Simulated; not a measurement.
# V_C (site 1) (−2) in a 108-atom cell of SiC (P6_3mc)

How does the lattice of SiC (P6_3mc) respond to V_C (site 1) at charge −2, and which states lie at the filling edge? The model is a cell of 108 host atoms with 1 C taken out.

Main program and level: unnamed code; plane-wave PAW DFT, r2SCAN; relaxation and single points of a defect supercell at fixed charge in a uniform background.

## (1) The starting structure

The cell holds 107 atoms: 54 Si and 53 C. Its edges and angles: a = 9.097 Å, b = 9.097 Å, c = 14.881 Å, α = 90.0°, β = 90.0°, γ = 120.0°. It derives from SiC (space group P6_3mc). Nearest the centre at fractional (0.556, 0.444, 0.542): Si88 at 1.86 Å, Si53 at 1.86 Å, Si100 at 1.86 Å, Si51 at 1.86 Å, C47 at 3.03 Å, C94 at 3.03 Å, C11 at 3.03 Å, C106 at 3.03 Å. The cell carries charge −2.

Known beforehand: the electronic dielectric constant, (7.09, 7.09, 7.35), and the static one, (10.43, 10.43, 10.95), computed on the host (DFPT, PBEsol, on the r2SCAN cell), and a cell off the functional's own equilibrium shifts the ionic part.

The relaxed host is scaled by −1.5 % along all axes; the dielectric constants are those of the unstrained host.

The cell's shortest repeat is 9.1 Å.

## (2) Relaxation, r2SCAN

Each atom starts 0.05 Å or so off its site in a random direction: a symmetric start keeps its symmetry, and would miss off-centre moves and Jahn–Teller distortions. Forces are taken at one point at (¼, ¼, ¼). The cell holds 2 electrons more than the neutral one, with a uniform background that keeps it neutral on the whole.

File qm2.relax/input.yaml:

```yaml
crystal:
  lattice:
    - [3.032485, 0.0, 0.0]
    - [-1.5162425, 2.62620905, 0.0]
    - [0.0, 0.0, 14.88124644]
  atoms:
    - { symbol: Si, position: [0.33333333, 0.66666667, 0.8329854] }
    - { symbol: Si, position: [0.66666667, 0.33333333, 0.3329854] }
    - { symbol: Si, position: [0.66666667, 0.33333333, 0.66650102] }
    - { symbol: Si, position: [0.33333333, 0.66666667, 0.16650102] }
    - { symbol: Si, position: [0.0, 0.0, 0.49972248] }
    - { symbol: Si, position: [0.0, 0.0, 0.99972248] }
    - { symbol: C, position: [0.0, 0.0, 0.87436694] }
    - { symbol: C, position: [0.0, 0.0, 0.37436694] }
    - { symbol: C, position: [0.33333333, 0.66666667, 0.70799668] }
    - { symbol: C, position: [0.66666667, 0.33333333, 0.20799668] }
    - { symbol: C, position: [0.66666667, 0.33333333, 0.54152848] }
    - { symbol: C, position: [0.33333333, 0.66666667, 0.04152848] }
  supercell: [3, 3, 1]
  defects: [{ vacancy: 58 }]
total_charge: -2
basis:
  ecutwfc: 500
  xc_grid: 2
hamiltonian:
  xc: r2scan
  pseudopotentials: { kind: paw, paw: { folder: soft_1 } }
kpoints:
  mp_grid: { grid: [1, 1, 1], shift: [0.25, 0.25, 0.25] }
scf:
  occupations: { method: fixed }
  max_iter: 80
output:
  forces: true
  charged_corrections:
    epsilon: [7.09, 7.09, 7.35]
    static_epsilon: [10.43, 10.43, 10.95]
relax:
  f_tol: 0.02
  max_steps: 80
  random_displacement: { amplitude: 0.05, seed: 2493 }
checkpoint:
  write: "../qm2.relax.run"
  compress: false
  write_wavefunctions: true
  write_every: 100000
```

Started as:

```console
$ dft run input.yaml --threads 4 --pin off --max-ram 15073MiB --backend cpu --events-out ev --progress --plain --runs-dir out
```

Numbers of over 12 decimals in the logs are rounded to 6 here.

Log:

```text
[... repeated set-up lines and file paths are left out, and long positions are rounded to six places ...]
Engine: dft, aarch64-unknown-linux-gnu
Pseudopotentials: kind: paw
Pseudopotential: Si, paw, valence charge 4, recommended cutoff 500 eV (meta_gga), soft_1/Si.paw
Pseudopotential: C, paw, valence charge 4, recommended cutoff 500 eV (meta_gga), soft_1/C.paw
Functional definition: r2SCAN
  parameter k0 = 0.174
  parameter k1 = 0.065
  parameter a1 = 4.9479
  exchange = r2scan_x(k0 = k0, k1 = k1, a1 = a1)
  correlation = r2scan_c
Crystal: 107 atoms, lattice volume = 1066.620 Å³
Basis set: ecut = 500 eV, 27187 PW (Γ), exchange–correlation on 144×144×240 points (8 copies of the dense FFT grid, shifted against one another)
Bands: 322, of which v1, the nominal top of the filled ones, is band 215 counted from 1 (214 counted from 0)
Symmetry: 1 space group operations
k-points: 1
Non-local potential: Si, projectors of the file, l = 0: 2, l = 1: 2, l = 2: 1
Non-local potential: C, projectors of the file, l = 0: 2, l = 1: 2, l = 2: 1
PAW form: soft (Blöchl's): semilocal exchange-correlation on the pseudo side does not see the compensation charge
PAW frozen core: Si, regenerated for the run's functional (the file was generated under x = pbe(κ = 0.804, μ = 0.219515), c = pbe(β = 0.066725))
PAW frozen core: C, regenerated for the run's functional (the file was generated under x = pbe(κ = 0.804, μ = 0.219515), c = pbe(β = 0.066725))
PAW one-centre angular grid: Si, 302 points (default); XC on 160 Gauss nodes
PAW one-centre angular grid: C, 302 points (default); XC on 219 of its mesh's 2255 points in the sphere
Initial density: superposition of atomic densities (chi_scale 0.1, normalization cell, long waves kept (reshape's long-wave potential 0.13 eV rms))
Initial wavefunctions: pseudopotential atomic-orbital guess
Functional: x = r2scan, c = r2scan; τ floored in thin density (d = 2e-4 eV/Å³)
SCF iter   1: F=—  HF=-47907.739586 eV  |F-HF|=—  |Δ(HF+E_count)|=         —  Δρ=1.37e-1  dr2=2.44e2  dr2_τ=2.96e1  ethr=3.10e-3  ⟨swp⟩=5.0  Hψ=1106  notcnv=0  defer=103
preconditioner: auto → Resta (q_TF=auto, 2.345 Å⁻¹)  ε∞=3.8  [insulator: Δε(μ)=0.049 eV  Ē_g=13.989 eV  n_scr=244 (ndim 8)  ℏωp=23.6 eV  f_vac=0.000  ε∞_Penn≈3.8]
SCF iter   2: F=—  HF=-47847.695670 eV  |F-HF|=—  |Δ(HF+E_count)|=    6.00e1  Δρ=5.06e-2  dr2=2.88e1  dr2_τ=2.75e0  ethr=3.10e-3  ⟨swp⟩=3.0  Hψ=681  notcnv=0  defer=101
SCF iter   3: F=—  HF=-47850.127105 eV  |F-HF|=—  |Δ(HF+E_count)|=    2.43e0  Δρ=2.22e-2  dr2=1.47e1  dr2_τ=1.30e-1  ethr=3.10e-3  ⟨swp⟩=3.0  Hψ=508  notcnv=0  defer=104
SCF iter   4: F=—  HF=-47848.958168 eV  |F-HF|=—  |Δ(HF+E_count)|=    1.17e0  Δρ=1.25e-2  dr2=1.71e0  dr2_τ=4.73e-2  ethr=3.10e-3  ⟨swp⟩=3.0  Hψ=341  notcnv=0  defer=104
SCF iter   5: F=—  HF=-47849.421972 eV  |F-HF|=—  |Δ(HF+E_count)|=   4.64e-1  Δρ=8.09e-3  dr2=7.16e0  dr2_τ=2.80e-2  ethr=3.99e-4  ⟨swp⟩=4.0  Hψ=569  notcnv=0  defer=105  recentre
SCF iter   6: F=—  HF=-47849.089258 eV  |F-HF|=—  |Δ(HF+E_count)|=   3.33e-1  Δρ=2.75e-3  dr2=4.13e-1  dr2_τ=1.29e-3  ethr=3.99e-4  ⟨swp⟩=3.0  Hψ=293  notcnv=0  defer=104
SCF iter   7: F=—  HF=-47849.099332 eV  |F-HF|=—  |Δ(HF+E_count)|=   1.01e-2  Δρ=2.94e-3  dr2=4.18e-1  dr2_τ=1.75e-3  ethr=9.60e-5  ⟨swp⟩=3.0  Hψ=336  notcnv=0  defer=105
SCF iter   8: F=—  HF=-47849.078712 eV  |F-HF|=—  |Δ(HF+E_count)|=   2.06e-2  Δρ=1.79e-3  dr2=1.14e-1  dr2_τ=2.39e-4  ethr=9.60e-5  ⟨swp⟩=1.0  Hψ=221  notcnv=0  defer=105
SCF iter   9: F=—  HF=-47849.072022 eV  |F-HF|=—  |Δ(HF+E_count)|=   6.69e-3  Δρ=6.41e-4  dr2=1.90e-2  dr2_τ=6.76e-5  ethr=2.66e-5  ⟨swp⟩=2.0  Hψ=225  notcnv=0  defer=105
SCF iter  10: F=—  HF=-47849.072210 eV  |F-HF|=—  |Δ(HF+E_count)|=   1.88e-4  Δρ=8.37e-4  dr2=3.81e-2  dr2_τ=1.81e-4  ethr=4.42e-6  ⟨swp⟩=2.0  Hψ=231  notcnv=0  defer=105
SCF iter  11: F=—  HF=-47849.070846 eV  |F-HF|=—  |Δ(HF+E_count)|=   1.36e-3  Δρ=2.80e-4  dr2=3.48e-3  dr2_τ=2.07e-5  ethr=4.42e-6  ⟨swp⟩=2.0  Hψ=223  notcnv=0  defer=104
SCF iter  12: F=—  HF=-47849.070408 eV  |F-HF|=—  |Δ(HF+E_count)|=   4.38e-4  Δρ=2.27e-4  dr2=1.55e-3  dr2_τ=7.96e-6  ethr=8.08e-7  ⟨swp⟩=2.0  Hψ=324  notcnv=0  defer=102
SCF iter  13: F=—  HF=-47849.070432 eV  |F-HF|=—  |Δ(HF+E_count)|=   2.31e-5  Δρ=2.55e-4  dr2=2.64e-3  dr2_τ=1.42e-5  ethr=3.62e-7  ⟨swp⟩=2.0  Hψ=348  notcnv=0  defer=102
SCF iter  14: F=—  HF=-47849.070373 eV  |F-HF|=—  |Δ(HF+E_count)|=   5.88e-5  Δρ=1.08e-4  dr2=5.15e-4  dr2_τ=3.33e-7  ethr=3.62e-7  ⟨swp⟩=1.0  Hψ=221  notcnv=0  defer=102
SCF iter  15: F=—  HF=-47849.070362 eV  |F-HF|=—  |Δ(HF+E_count)|=   1.09e-5  Δρ=3.09e-5  dr2=2.98e-5  dr2_τ=8.21e-8  ethr=1.20e-7  ⟨swp⟩=1.0  Hψ=221  notcnv=0  defer=102
SCF iter  16: F=-47849.070361 eV  HF=-47849.070362 eV  |F-HF|=4.69e-7  |Δ(HF+E_count)|=   3.78e-7  Δρ=4.26e-6  dr2=6.18e-7  dr2_τ=1.07e-8  ethr=2.33e-9  ⟨swp⟩=5.0  Hψ=850  notcnv=0
SCF 1 converged in 16 iterations: F = -47849.070361 eV  dr2 = 6.18e-7
  greatest PAW one-centre occupation: 0.680 electrons in one spin orbital (limit 2), on the C atom at site 90 (counted from 0), in its partial waves of l = 0
relax step   1: F+E_penalty+E_count = -47849.07036109 eV  Δ(F+E_penalty+E_count) = +0.000e0 eV  max|allowed force component| = 2.503e0 eV/Å  Δτ_max = 0.0000 Å  (16 SCF iters, dr2 threshold 1.00e-5 eV, accepted)
[... the SCF cycles and remarks between the steps are left out from here to the last step ...]
relax step   2: F+E_penalty+E_count = -47852.54797338 eV  Δ(F+E_penalty+E_count) = -3.478e0 eV  max|allowed force component| = 1.891e0 eV/Å  Δτ_max = 0.1465 Å  (6 SCF iters, dr2 threshold 1.00e-4 eV, accepted)
relax step   3: F+E_penalty+E_count = -47853.80803598 eV  Δ(F+E_penalty+E_count) = -1.260e0 eV  max|allowed force component| = 9.471e-1 eV/Å  Δτ_max = 0.1907 Å  (6 SCF iters, dr2 threshold 1.00e-4 eV, accepted)
relax step   4: F+E_penalty+E_count = -47854.08497442 eV  Δ(F+E_penalty+E_count) = -2.769e-1 eV  max|allowed force component| = 3.484e-1 eV/Å  Δτ_max = 0.0916 Å  (5 SCF iters, dr2 threshold 1.00e-4 eV, accepted)
relax step   5: F+E_penalty+E_count = -47854.10547173 eV  Δ(F+E_penalty+E_count) = -2.050e-2 eV  max|allowed force component| = 1.444e-1 eV/Å  Δτ_max = 0.0214 Å  (4 SCF iters, dr2 threshold 1.64e-5 eV, accepted)
relax step   6: F+E_penalty+E_count = -47854.11463271 eV  Δ(F+E_penalty+E_count) = -9.161e-3 eV  max|allowed force component| = 1.650e-1 eV/Å  Δτ_max = 0.0211 Å  (5 SCF iters, dr2 threshold 2.82e-6 eV, accepted)
relax step   7: F+E_penalty+E_count = -47854.12342222 eV  Δ(F+E_penalty+E_count) = -8.790e-3 eV  max|allowed force component| = 2.115e-1 eV/Å  Δτ_max = 0.0329 Å  (5 SCF iters, dr2 threshold 4.67e-6 eV, accepted)
relax step   8: F+E_penalty+E_count = -47853.99379911 eV  Δ(F+E_penalty+E_count) = +1.296e-1 eV  max|allowed force component| = 9.451e-1 eV/Å  Δτ_max = 0.1729 Å  (6 SCF iters, dr2 threshold 4.48e-5 eV, rejected (line search))
relax step   9: F+E_penalty+E_count = -47854.13112293 eV  Δ(F+E_penalty+E_count) = -7.701e-3 eV  max|allowed force component| = 1.064e-1 eV/Å  Δτ_max = 0.0844 Å  (7 SCF iters, accepted)
relax step  10: F+E_penalty+E_count = -47854.13538952 eV  Δ(F+E_penalty+E_count) = -4.267e-3 eV  max|allowed force component| = 4.213e-2 eV/Å  Δτ_max = 0.0207 Å  (5 SCF iters, dr2 threshold 2.86e-6 eV, accepted)
relax step  11: F+E_penalty+E_count = -47854.11325405 eV  Δ(F+E_penalty+E_count) = +2.214e-2 eV  max|allowed force component| = 3.294e-1 eV/Å  Δτ_max = 0.0389 Å  (6 SCF iters, rejected (line search))
relax step  12: F+E_penalty+E_count = -47854.13604141 eV  Δ(F+E_penalty+E_count) = -6.519e-4 eV  max|allowed force component| = 3.795e-2 eV/Å  Δτ_max = 0.0186 Å  (6 SCF iters, accepted)
SCF iter   1: F=—  HF=-47854.136659 eV  |F-HF|=—  |Δ(HF+E_count)|=         —  Δρ=2.43e-4  dr2=8.38e-4  dr2_τ=1.81e-4  ethr=1.38e-6  ⟨swp⟩=5.0  Hψ=612  notcnv=0  defer=105
SCF iter   2: F=—  HF=-47854.136612 eV  |F-HF|=—  |Δ(HF+E_count)|=   4.70e-5  Δρ=1.23e-4  dr2=1.45e-4  dr2_τ=2.33e-6  ethr=1.95e-7  ⟨swp⟩=3.0  Hψ=514  notcnv=0  defer=105
SCF iter   3: F=—  HF=-47854.136634 eV  |F-HF|=—  |Δ(HF+E_count)|=   2.21e-5  Δρ=3.31e-5  dr2=1.04e-5  dr2_τ=5.36e-7  ethr=3.36e-8  ⟨swp⟩=3.0  Hψ=444  notcnv=0  defer=101
SCF iter   4: F=—  HF=-47854.136349 eV  |F-HF|=—  |Δ(HF+E_count)|=   2.85e-4  Δρ=5.84e-6  dr2=3.14e-7  dr2_τ=1.77e-8  ethr=2.43e-9  ⟨swp⟩=2.0  Hψ=383  notcnv=0  defer=101
SCF iter   5: F=-47854.136349 eV  HF=-47854.136349 eV  |F-HF|=8.41e-9  |Δ(HF+E_count)|=   1.64e-7  Δρ=1.61e-6  dr2=3.82e-8  dr2_τ=2.43e-9  ethr=2.33e-11  ⟨swp⟩=5.0  Hψ=964  notcnv=0
SCF 13 converged in 5 iterations: F = -47854.136349 eV  dr2 = 3.82e-8
relax step  13: F+E_penalty+E_count = -47854.13634892 eV  Δ(F+E_penalty+E_count) = -3.075e-4 eV  max|allowed force component| = 1.168e-2 eV/Å  Δτ_max = 0.0067 Å  (5 SCF iters, accepted)
NSCF: frozen V_eff on 1 k-points
the band table was solved once a step of the walk had ended and its energy, with any forces and stress, was formed, with the checks that follow a solve (1695 applications of the Hamiltonian). They found nothing against the state; [...]
iter 1 solved again at ethr=8.92e-12 eV; its pass at ethr=3.10e-3 eV (dr2=3.84e-8 eV) is discarded
SCF iter   1: F=—  HF=-47854.136349 eV  |F-HF|=—  |Δ(HF+E_count)|=         —  Δρ=1.62e-6  dr2=3.83e-8  dr2_τ=2.43e-9  ethr=8.92e-12  ⟨swp⟩=1.0  Hψ=896  notcnv=0
SCF iter   2: F=-47854.136349 eV  HF=-47854.136349 eV  |F-HF|=5.43e-9  |Δ(HF+E_count)|=   4.18e-9  Δρ=9.04e-7  dr2=6.89e-9  dr2_τ=2.26e-10  ethr=8.91e-12  ⟨swp⟩=4.0  Hψ=744  notcnv=0
SCF 14 converged in 2 iterations: F = -47854.136349 eV  dr2 = 6.89e-9
NSCF: frozen V_eff on 1 k-points
the band table was solved once a step of the walk had ended and its energy, with any forces and stress, was formed, with the checks that follow a solve (1051 applications of the Hamiltonian). They found nothing against the state; [...]
SCF converged after 2 iterations
Free energy (F): -47854.136349 eV
Harris-Foulkes:  -47854.136349 eV  (|F-HF|=5.43e-9)
Internal energy: -47854.136349 eV  (E = F + TS)
E sigma→0 (E₀):  -47854.136349 eV
Fermi energy:    11.700117 eV
--- Per-component energies (eV) ---
  E_band       = 1549.912059
  E_kinetic    = 7275.173441
  E_local      = -4948.267567  (includes V_loc(G=0)·N_el)
  E_nonlocal   = 2390.096882
  E_hartree    = 1714.771674
  E_xc         = -5493.436101
  E_vxc        = -6384.898937  (∫ρ·V_xc dr)
  E_paw        = -33383.774772  (= ΣΔE_a)
  E_vpaw       = -508.312053  (= ΣTr[D̂ρ^β])
  E_aug_tail   = 0.000770  (compensation charges beyond the density's cutoff)
  E_vtau       = 296.576002  (kinetic-family band-sum trace: ∫τ·v_τ [+ j·A + Jᵃ·Aᵃ] dr)
  E_ewald      = -15403.260272
  E_core_change = -5.440403  (= ΣΔE_core)
  E_smearing   = -0.000000  (= −TS)
  E_closure    = -0.000000  (closes the sum)
  E_deformation_potential = -37.610618  (in the stress; not in F)
  Σ components = -47854.136349   (vs F -47854.136349, Δ=0.00e0)
--- Forces (eV/Å), atoms counted from 1 ---
  atom   1  Si     0.00003592     0.00039774     0.00187173
  atom   2  Si    -0.00122792     0.00040342    -0.00019799
  [... 8 atoms left out ...]
  atom  11  C      0.00175830     0.00044920     0.00234158
  [... 11 atoms left out ...]
  atom  23  C     -0.00098176    -0.00156326     0.00025201
  [... 23 atoms left out ...]
  atom  47  C     -0.00160031     0.00034045     0.00105121
  [... 3 atoms left out ...]
  atom  51  Si     0.00538139     0.01169448     0.00075610
  [... 1 atom left out ...]
  atom  53  Si    -0.00633207    -0.00280930    -0.00505667
  [... 16 atoms left out ...]
  atom  70  C     -0.00123478     0.00250148    -0.00243267
  [... 17 atoms left out ...]
  atom  88  Si    -0.00040683     0.00389247     0.00089177
  [... 5 atoms left out ...]
  atom  94  C      0.00273750    -0.00284710     0.00161854
  [... 5 atoms left out ...]
  atom 100  Si    -0.00074642    -0.00668920     0.01036602
  [... 5 atoms left out ...]
  atom 106  C     -0.00050149     0.00539889    -0.00374834
  [... 1 atom left out ...]
  max |Σ_I F_I| component: 2.92e-2 eV/Å
--- Charged-cell corrections in eV (Makov–Payne, q = -2.000 e, ε = [10.430, 10.430, 10.950]) ---
  F (periodic)     = -47854.136349  (uncorrected; the corrections below are reported, never added to it)
  E_corr1          = +0.676234  (monopole, q²α_M/2ε̄L, of the cell on which ε is isotropic)
  F Makov-Payne    = -47853.460115  (F + E_corr1; no measured alignment; for a localised charge, not one spread in a band: unchecked)
  no potential alignment in this run, which stands beside a crystal: run the host's input off dft write-host-input, and read the two finished runs by dft place-levels (neither reads a slab, a wire or a sheet, whose cell leaves a vacuum)
--- Band table (eV) ---
  k-point 0: bands = ["-6.3558", "-5.9469", "-5.8693", "-5.8240", [... 314 left out ...] "18.9016", "18.9311", "18.9779", "18.9917"]
--- Relaxed structure (13 steps of the walk, 11 accepted, 0 SCFs on fresh bases) ---
  F+E_penalty+E_count = -47854.13634892 eV   max|allowed force component| = 1.168e-2 eV/Å
  atoms:
    - { symbol: Si, position: [0.110946, 0.222968, 0.832296] }
    - { symbol: Si, position: [0.223931, 0.113343, 0.336106] }
    [... 8 atoms left out ...]
    - { symbol: C, position: [0.216731, 0.104266, 0.542082] }
    [... 11 atoms left out ...]
    - { symbol: C, position: [0.221455, 0.443071, 0.541745] }
    [... 23 atoms left out ...]
    - { symbol: C, position: [0.556383, 0.114375, 0.540266] }
    [... 3 atoms left out ...]
    - { symbol: Si, position: [0.543189, 0.457556, 0.647490] }
    [... 1 atom left out ...]
    - { symbol: Si, position: [0.349981, 0.332452, 0.512685] }
    [... 16 atoms left out ...]
    - { symbol: C, position: [0.557164, 0.778230, 0.541669] }
    [... 17 atoms left out ...]
    - { symbol: Si, position: [0.657356, 0.344302, 0.495378] }
    [... 5 atoms left out ...]
    - { symbol: C, position: [0.886402, 0.443942, 0.540401] }
    [... 5 atoms left out ...]
    - { symbol: Si, position: [0.667685, 0.648747, 0.512887] }
    [... 5 atoms left out ...]
    - { symbol: C, position: [0.895802, 0.783124, 0.542090] }
    [... 1 atom left out ...]
```

Run time: 5.5 min. Hardware: 4 threads of Arm Neoverse V2, shared host; peak memory 2.9 GiB; 21 min of CPU time.

Step by step:

```csv
step,energy less that of the first step (eV),largest force component (eV/Å)
1,0.0000,2.5033
2,-3.4776,1.8910
3,-4.7377,0.9471
4,-5.0146,0.3484
5,-5.0351,0.1444
6,-5.0443,0.1650
7,-5.0531,0.2115
8,-4.9234,0.9451
9,-5.0608,0.1064
10,-5.0650,0.0421
11,-5.0429,0.3294
12,-5.0657,0.0379
13,-5.0660,0.0117
```

Relaxation steps 8, 11 were tried and not accepted.

The atoms that moved most (Å, from the sites as typed, ahead of the random displacement, the mean shift of all atoms taken out):

| atom | dx | dy | dz | length |
| --- | --- | --- | --- | --- |
| Si51 | -0.168 | 0.100 | -0.287 | 0.348 |
| Si100 | 0.095 | -0.144 | 0.191 | 0.258 |
| Si53 | 0.160 | -0.010 | 0.188 | 0.247 |
| Si88 | -0.130 | 0.083 | -0.069 | 0.169 |
| C103 | 0.012 | -0.033 | 0.073 | 0.081 |
| C91 | 0.039 | -0.022 | -0.066 | 0.080 |
| C56 | 0.034 | 0.005 | 0.072 | 0.079 |
| C45 | -0.013 | 0.053 | -0.054 | 0.077 |

The largest force component ends at 0.0117 eV/Å, within the tolerance of 0.02 eV/Å. The energy fell by 5.07 eV, counted from the randomly displaced start.

Neighbours of the ideal centre at the end:

```csv
atom,distance (Å)
Si51,1.590
Si100,1.668
Si53,1.678
Si88,1.733
C45,2.961
C103,2.962
C56,2.963
C92,2.964
C47,3.007
C94,3.012
```

Among the atoms that came to bonding distance: Si53–Si51 2.53 Å (from 3.04); Si100–Si51 2.52 Å (from 3.04).

[end of part 1 of 2]

[Logs are printed without paths, hosts, clocks, repeated set-up lines and the standing remarks that a program may print on its own settings, such as how far it seeks lower states.]

[Hosts, paths, dates, database ids (printed as entryN), source tags and the programs' standing remarks are cut or masked in the printed files.]

[A defect's name tells the site on which it was built; relaxed atoms can leave that site.]

[For some hosts the program warned that the k-mesh of the response run may be too coarse for force constants and the static dielectric constant; such warnings are not shown here.]
